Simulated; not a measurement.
# SnS (Pnma): band gap by G0W0 on PBE

Aim: the quasiparticle gap of SnS (Pnma), starting from PBE.

Program: an electronic-structure code. Level of theory: PBE, then G0W0 on it, plane waves, PAW. Results are calculated unless marked as measured.

**The experiments to reproduce.**

- Gap 1.16 eV: fundamental indirect gap E0 (VBM on Gamma-X to CBM on Gamma-Y); x-polarised optical absorption, Tauc plot; 20 K; bulk crystal (exfoliated Bridgman single crystal, intrinsic p-type) (“Linear dichroism of the optical properties of SnS and SnSe van der Waals crystals”, 2024, arxiv:2409.17412).

- Gap 1.23 eV: lowest direct transition E1, y-polarised, valley on Gamma-Y; photoreflectance, Aspnes fit; 20 K; bulk crystal (exfoliated Bridgman single crystal) (“Linear dichroism of the optical properties of SnS and SnSe van der Waals crystals”, 2024, arxiv:2409.17412).

- Gap 1.29 eV: direct gap from Tauc plot, p-type film, Tsub 333 C; UV-Vis-IR transmittance, Tauc plot; film (RF-sputtered Cl-containing p-type film without S plasma, 190 nm) on SiO2 glass (“n-type electrical conduction in SnS thin films”, 2021, arxiv:2107.05280).

- Gap 1.07 eV: experimental band gap of bulk SnS, quoted; ceramic (bulk SnS from earlier work) (quoted in “Enhanced Thermoelectric Performance of Tin(II) Sulfide Thin Films Prepared by Aerosol Assisted Chemical Vapor Deposition”, 2023, pmc:10131136).

- Gap 1.05 eV: indirect optical gap; diffuse reflectance UV-Vis spectroscopy; ceramic (sintered textured pellet) (“Topotactic anion-exchange in thermoelectric nanostructured layered tin chalcogenides with reduced selenium content”, 2018, pmc:5939836).

This is a selection; 5 further reports are not listed.

**1. The starting structure**

The structure is orthorhombic, space group Pnma (No. 62). The conventional cell has a = 11.200 Å, b = 3.987 Å, c = 4.334 Å, α = 90.00°, β = 90.00°, γ = 90.00°. Nearest to Sn lie 3 S at 2.63 to 2.67 Å. Nearest to S lie 3 Sn at 2.63 to 2.67 Å. Farther neighbours and most contacts between anions are not listed.

The cell and positions come from the Crystallography Open Database and are kept as given unless a step says otherwise. The default PAW set here is soft_2. Its files were made with PBE.

**2. Bands along the symmetry lines**

Levels along a band path and on the mesh show where this functional puts the band edges.

This step: DFT, PBE, plane waves, PAW.

Contents of input.yaml:

```yaml
crystal:
  lattice:
    - [11.2, 0.0, 0.0]
    - [0.0, 3.987, 0.0]
    - [0.0, 0.0, 4.334]
  atoms:
    - { symbol: Sn, position: [0.1194, 0.25, 0.1198] }
    - { symbol: Sn, position: [0.3806, 0.75, 0.6198] }
    - { symbol: Sn, position: [0.6194, 0.25, 0.3802] }
    - { symbol: Sn, position: [0.8806, 0.75, 0.8802] }
    - { symbol: S, position: [0.8508, 0.25, 0.4793] }
    - { symbol: S, position: [0.6492, 0.75, 0.9793] }
    - { symbol: S, position: [0.3508, 0.25, 0.0207] }
    - { symbol: S, position: [0.1492, 0.75, 0.5207] }
kpoints:
  mp_grid: { grid: [2, 6, 6] }
  band_path:
    path:
      - [[0.0, 0.0, 0.0], [0.5, 0.0, 0.0], [0.5, 0.5, 0.0], [0.0, 0.5, 0.0], [0.0, 0.0, 0.0], [0.0, 0.0, 0.5], [0.5, 0.0, 0.5], [0.5, 0.5, 0.5], [0.0, 0.5, 0.5], [0.0, 0.0, 0.5]]
      - [[0.5, 0.0, 0.0], [0.5, 0.0, 0.5]]
      - [[0.0, 0.5, 0.0], [0.0, 0.5, 0.5]]
      - [[0.5, 0.5, 0.0], [0.5, 0.5, 0.5]]
    npoints: 10
hamiltonian:
  xc: pbe
scf:
  occupations: { method: fermi_dirac, width: 0.02 }
  n_extra_bands: 6
output:
  eigenvalues: true
  write_density: true
  write_potential: true
  elf: true
  volumetric_format: npy
```

Launch:

```console
dft run input.yaml --threads 2 --pin off --max-ram 92160MiB --backend cuda --events-out ev --progress --plain --runs-dir out --devices 1 --max-vram 13GiB  # rebuilt from the run's record
```

Numbers of over 12 decimals in the logs are rounded to 6 here.

Log:

```text
scf.n_extra_bands = 6 over 40 filled bands (N_el = 80.0): the run solves 46 bands
GPUs: using 1 of 1 available (devices: 1).
Engine: dft, x86_64-unknown-linux-gnu
Pseudopotentials: kind: paw
Pseudopotential: Sn, paw, valence charge 14, recommended cutoff 420 eV (normal), Sn.paw
Pseudopotential: S, paw, valence charge 6, recommended cutoff 420 eV (normal), S.paw
Functional definition: PBE
  parameter kappa = 0.804
  parameter beta = 0.066725
  exchange = pbe_x(kappa = kappa, mu = beta*pi^2/3)
  correlation = pbe_c(beta = beta)
device memory: the entry about to start is reckoned to put 3.2 GiB on a device that reports 73.7 GiB free (of which the cap on the GPU budget leaves the run 13.0 GiB)
GPU FFT provider: cuFFT
GPU libraries: cuBLAS 13.8.2, cuFFT 12.4.0, cuSOLVER 12.3.4
Crystal: 8 atoms, lattice volume = 193.532 Å³
Basis set: ecut = 420 eV, 3783 PW (Γ)
Bands: 46, of which v1, the nominal top of the filled ones, is band 40 counted from 1 (39 counted from 0)
Symmetry: 8 space group operations
Space group: Pnma (ITA 62), of the structure as read, at distance tolerance 5.8e-5 Å
k-points: 32 of 72
Non-local potential: Sn, projectors of the file, l = 0: 2, l = 1: 2, l = 2: 2, l = 3: 2
Non-local potential: S, projectors of the file, l = 0: 2, l = 1: 2, l = 2: 2
PAW form: soft (Blöchl's): semilocal exchange-correlation on the pseudo side does not see the compensation charge
PAW one-centre angular grid: Sn, 590 points (default); XC on 64 Gauss nodes
PAW one-centre angular grid: S, 110 points (default); XC on 64 Gauss nodes
Initial density: superposition of atomic densities (neutral atoms: chi_scale 0, normalization atom), corrected by the library's trained network
Initial wavefunctions: pseudopotential atomic-orbital guess
GPU buffer pool allocated for 60750 grid points (all kernels)
GPU transforms: local potential and band sums: pruned to the plane-wave sphere, on 75×27×30
Functional: x = pbe(κ = 0.804, μ = 0.219515), c = pbe(β = 0.066725)
SCF iter   1: F=—  HF=-27708.662742 eV  |F-HF|=—  |Δ(HF+E_count)|=         —  Δρ=1.59e-3  dr2=7.12e-3  ethr=1.77e-3  ⟨swp⟩=8.0  Hψ=6262  notcnv=0
preconditioner: auto → Resta (q_TF=auto, 2.355 Å⁻¹)  ε∞=3.2  [insulator: Δε(μ)=0.835 eV  Ē_g=15.927 eV  σ=0.020 eV  W_gap=1.00  n_scr=48 (ndim 8)  ℏωp=23.9 eV  f_vac=0.000  D(μ)=0.00/eV (n_scr^D=0)  ε∞_Penn≈3.2]
SCF iter   2: F=—  HF=-27708.659161 eV  |F-HF|=—  |Δ(HF+E_count)|=   3.58e-3  Δρ=7.11e-4  dr2=7.38e-4  ethr=8.90e-6  ⟨swp⟩=2.8  Hψ=3235  notcnv=0  defer=32
SCF iter   3: F=—  HF=-27708.659640 eV  |F-HF|=—  |Δ(HF+E_count)|=   4.79e-4  Δρ=3.39e-4  dr2=1.51e-4  ethr=9.23e-7  ⟨swp⟩=2.0  Hψ=2648  notcnv=0  defer=32
SCF iter   4: F=—  HF=-27708.659957 eV  |F-HF|=—  |Δ(HF+E_count)|=   3.17e-4  Δρ=7.98e-5  dr2=9.84e-6  ethr=1.89e-7  ⟨swp⟩=2.0  Hψ=1952  notcnv=0  defer=32
SCF iter   5: F=—  HF=-27708.659928 eV  |F-HF|=—  |Δ(HF+E_count)|=   2.90e-5  Δρ=1.25e-5  dr2=2.66e-7  ethr=1.23e-8  ⟨swp⟩=3.0  Hψ=2720  notcnv=0  defer=32
SCF iter   6: F=-27708.659928 eV  HF=-27708.659928 eV  |F-HF|=1.93e-8  |Δ(HF+E_count)|=   2.07e-7  Δρ=4.07e-6  dr2=2.60e-8  ethr=1.25e-10  ⟨swp⟩=7.9  Hψ=4607  notcnv=0
SCF 1 converged in 6 iterations: F = -27708.659928 eV  dr2 = 2.60e-8
  greatest PAW one-centre occupation: 0.992 electrons in one spin orbital (limit 2), on the Sn atom at site 1 (counted from 0), in its partial waves of l = 2
device memory: the entry about to start is reckoned to put 2.2 GiB on a device that reports 74.6 GiB free (of which the cap on the GPU budget leaves the run 13.0 GiB)
NSCF: frozen V_eff on 124 k-points
SCF converged after 6 iterations
Free energy (F): -27708.659928 eV
Harris-Foulkes:  -27708.659928 eV  (|F-HF|=1.93e-8)
Internal energy: -27708.659928 eV  (E = F + TS)
E sigma→0 (E₀):  -27708.659928 eV
Fermi energy:    8.656579 eV
--- Per-component energies (eV) ---
  E_band       = -404.401759
  E_kinetic    = 1169.336215
  E_local      = -4299.851483  (includes V_loc(G=0)·N_el)
  E_nonlocal   = -16.180061
  E_hartree    = 2451.399988
  E_xc         = -1921.448271
  E_vxc        = -736.194805  (∫ρ·V_xc dr)
  E_paw        = -18936.445670  (= ΣΔE_a)
  E_vpaw       = -1424.312041  (= ΣTr[D̂ρ^β])
  E_aug_tail   = 0.000005  (compensation charges beyond the density's cutoff)
  E_ewald      = -6155.470652
  E_smearing   = -0.000000  (= −TS)
  E_closure    = -0.000000  (closes the sum)
  Σ components = -27708.659928   (vs F -27708.659928, Δ=0.00e0)
--- Band table (eV; the first three rows and the last of 32) ---
  k-point 0: bands = [... 36 lower, 6.3707, 7.0901, 7.4852, 7.7476, 9.2228, 11.2099, 11.2556, 11.3259, ... 2 higher]
  k-point 1: bands = [... 36 lower, 6.5281, 7.1666, 7.6078, 7.7486, 9.3977, 10.3822, 11.3090, 11.3590, ... 2 higher]
  k-point 2: bands = [... 36 lower, 6.8623, 7.7240, 7.7466, 8.1754, 9.4699, 10.0906, 10.1473, 10.5241, ... 2 higher]
  k-point 31: bands = [... 36 lower, 6.6244, 6.6244, 6.6244, 6.6244, 10.9280, 10.9280, 10.9280, 10.9280, ... 2 higher]
```

Elapsed: 11 s, on 1 × NVIDIA H100 80GB HBM3 (shared by 6 runs) with 2 threads of AMD EPYC 7R13 (Zen 3), shared host; peak memory 1 GiB.

This step gave:

* filled bands: 40
* gap: 0.7719 eV
* valence top at: k = (0.000, 0.000, 0.450)
* conduction bottom at: k = (0.000, 0.333, 0.000)
* least direct gap: 0.9329 eV

Over mesh and path the gap is 0.772 eV, from k = (0.000, 0.000, 0.450) to k = (0.000, 0.333, 0.000). The least direct gap found is 0.933 eV, at k = (0.000, 0.300, 0.000). On the 2×6×6 mesh alone the same run gives 0.841 eV, so that mesh misses an edge of PBE: 0.841 − 0.772 = +0.069 eV.

The electronic bands at the labelled points (eV, zero at the top of the highest nominally filled band):

| point | band 37 | band 38 | band 39 | band 40 | band 41 | band 42 | band 43 | band 44 |
| --- | --- | --- | --- | --- | --- | --- | --- | --- |
| Γ | -1.93 | -1.21 | -0.82 | -0.56 | 0.92 | 2.91 | 2.95 | 3.02 |
| halfway | -1.99 | -1.76 | -0.75 | -0.57 | 1.61 | 2.72 | 2.79 | 3.13 |
| X | -2.15 | -2.15 | -0.65 | -0.65 | 2.63 | 2.63 | 2.69 | 2.69 |
| halfway | -1.67 | -1.67 | -0.55 | -0.55 | 1.78 | 1.78 | 2.73 | 2.73 |
| S | -1.11 | -1.11 | -1.11 | -1.11 | 1.63 | 1.63 | 1.63 | 1.63 |
| halfway | -1.11 | -1.11 | -1.01 | -1.01 | 1.38 | 1.38 | 1.72 | 1.72 |
| Y | -1.04 | -1.04 | -0.95 | -0.95 | 1.25 | 1.25 | 1.65 | 1.65 |
| halfway | -1.76 | -0.86 | -0.80 | -0.27 | 1.15 | 1.41 | 2.52 | 2.63 |
| Γ | -1.93 | -1.21 | -0.82 | -0.56 | 0.92 | 2.91 | 2.95 | 3.02 |
| halfway | -1.37 | -1.17 | -0.59 | -0.30 | 1.38 | 1.48 | 2.46 | 2.59 |
| Z | -0.99 | -0.99 | -0.11 | -0.11 | 1.49 | 1.49 | 1.97 | 1.97 |
| halfway | -0.87 | -0.87 | -0.08 | -0.08 | 1.44 | 1.44 | 1.97 | 1.97 |
| U | -0.79 | -0.79 | -0.07 | -0.07 | 1.44 | 1.44 | 1.92 | 1.92 |
| halfway | -1.73 | -1.73 | -1.29 | -1.29 | 2.48 | 2.48 | 3.16 | 3.16 |
| R | -1.68 | -1.68 | -1.68 | -1.68 | 2.62 | 2.62 | 2.62 | 2.62 |
| halfway | -2.13 | -2.13 | -1.49 | -1.49 | 2.66 | 2.66 | 2.84 | 2.84 |
| T | -2.43 | -2.43 | -1.49 | -1.49 | 2.79 | 2.79 | 2.97 | 2.97 |
| halfway | -1.59 | -1.59 | -0.94 | -0.94 | 1.62 | 1.62 | 3.14 | 3.14 |
| Z | -0.99 | -0.99 | -0.11 | -0.11 | 1.49 | 1.49 | 1.97 | 1.97 |
| jump to X | -2.15 | -2.15 | -0.65 | -0.65 | 2.63 | 2.63 | 2.69 | 2.69 |
| halfway | -1.19 | -1.19 | -0.76 | -0.76 | 2.02 | 2.02 | 2.83 | 2.83 |
| U | -0.79 | -0.79 | -0.07 | -0.07 | 1.44 | 1.44 | 1.92 | 1.92 |
| jump to Y | -1.04 | -1.04 | -0.95 | -0.95 | 1.25 | 1.25 | 1.65 | 1.65 |
| halfway | -2.23 | -2.23 | -0.95 | -0.95 | 1.41 | 1.41 | 2.92 | 2.92 |
| T | -2.43 | -2.43 | -1.49 | -1.49 | 2.79 | 2.79 | 2.97 | 2.97 |
| jump to S | -1.11 | -1.11 | -1.11 | -1.11 | 1.63 | 1.63 | 1.63 | 1.63 |

ELF in the ac plane at fractional y = 0.250, with atoms of Sn and S within 0.2 Å of it. It is the smooth field of the valence electrons, not physical close to the nuclei.

Ten even steps from '_' (0.00) to '@' (0.88), each cell a mean:
```
++++====------==%%@@**--**@@%%==______________________________..
--++++++==--::--**%%@@%%@@%%**::__________________..::::::..____
__::----::......--**##%%##++::____....::....____::==****++--..__
________________..::====--::..__..==++==--::..::++##%%@@%%##==..
____________________......____..==**++====--::--##@@%%##%%@@##--
..____________________________::**++==::::----==%%@@==__==@@%%++
..............________..______--++==::____..::==%%@@++..++@@@@++
..::----::::......::==++==::..::====..____..::--##@@@@%%@@@@%%--
::----::::::::::--**%%@@%%**--..--==--....::::::++%%@@@@@@%%++..
====::____..::--**@@@@@@@@@@##::::--------::::..::==**##**==....
++==..____..::--%%@@##==##@@%%==....::::::::..____..::::......::
**++--____::--==%%@@--__==@@@@++..____......__________________--
```
Columns run along a (11.2 Å), rows up along c (4.3 Å). Atoms in or near the plane, at fractional coordinates: Sn at (0.12, 0.12), Sn at (0.62, 0.38), S at (0.85, 0.48), S at (0.35, 0.02).

Valence density in the ac plane at fractional y = 0.250, with atoms of Sn and S within 0.2 Å of it. It is the smooth field of the valence electrons, not physical close to the nuclei.

Values in units of 1e0 e/Å³, 7 rows by 16 columns, each cell a mean:
```
0.2 0.6 0.7 0.2 0.5 0.9 0.8 0.2 0.0 0.0 0.0 0.0 0.0 0.1 0.1 0.1
0.1 0.1 0.1 0.1 0.2 0.4 0.3 0.1 0.0 0.1 0.1 0.1 0.1 0.3 0.2 0.1
0.0 0.0 0.0 0.0 0.0 0.1 0.1 0.1 0.1 0.5 0.5 0.2 0.5 0.9 0.7 0.2
0.1 0.1 0.1 0.1 0.0 0.0 0.1 0.1 0.4 4.2 4.9 0.6 0.8 0.6 0.9 0.3
0.1 0.6 0.7 0.2 0.1 0.2 0.1 0.1 0.5 6.5 7.6 0.7 0.5 0.9 0.8 0.2
0.4 5.4 6.4 0.6 0.4 0.8 0.7 0.2 0.2 1.0 1.2 0.2 0.1 0.3 0.2 0.1
0.5 5.5 6.4 0.7 0.8 0.6 0.9 0.3 0.1 0.1 0.1 0.1 0.0 0.1 0.1 0.1
```
Columns run along a (11.2 Å), rows up along c (4.3 Å). Atoms in or near the plane, at fractional coordinates: Sn at (0.12, 0.12), Sn at (0.62, 0.38), S at (0.85, 0.48), S at (0.35, 0.02).

(Continued in part 2 of 3.)

[Paths, hosts, dates, memory and timing lines, banners, echoed tables and standing remarks are left out of the program output.]

[Logs are printed without paths, hosts, clocks, repeated set-up lines and the standing remarks that a program may print on its own settings, such as how far it seeks lower states.]

[Runs of the session that timed out or met a known fault of the program may be left out.]

[Cells called generated may have been cut or substituted from an entry of the Crystallography Open Database or the Materials Project.]

[Hosts, paths, dates, database ids (printed as entryN), source tags and the programs' standing remarks are cut or masked in the printed files.]

[Where an RPA ε∞ is given, it is that of the G0W0 mesh and is not shown converged in it. Names of k-points follow the symmetry that the program found, which can be lower than the space group named. Band edges on a path are those of the sampled points; other points can move an edge, and change direct to indirect where valleys lie close.]

[Hybrid gaps are those of their k-mesh and are not shown converged in it.]
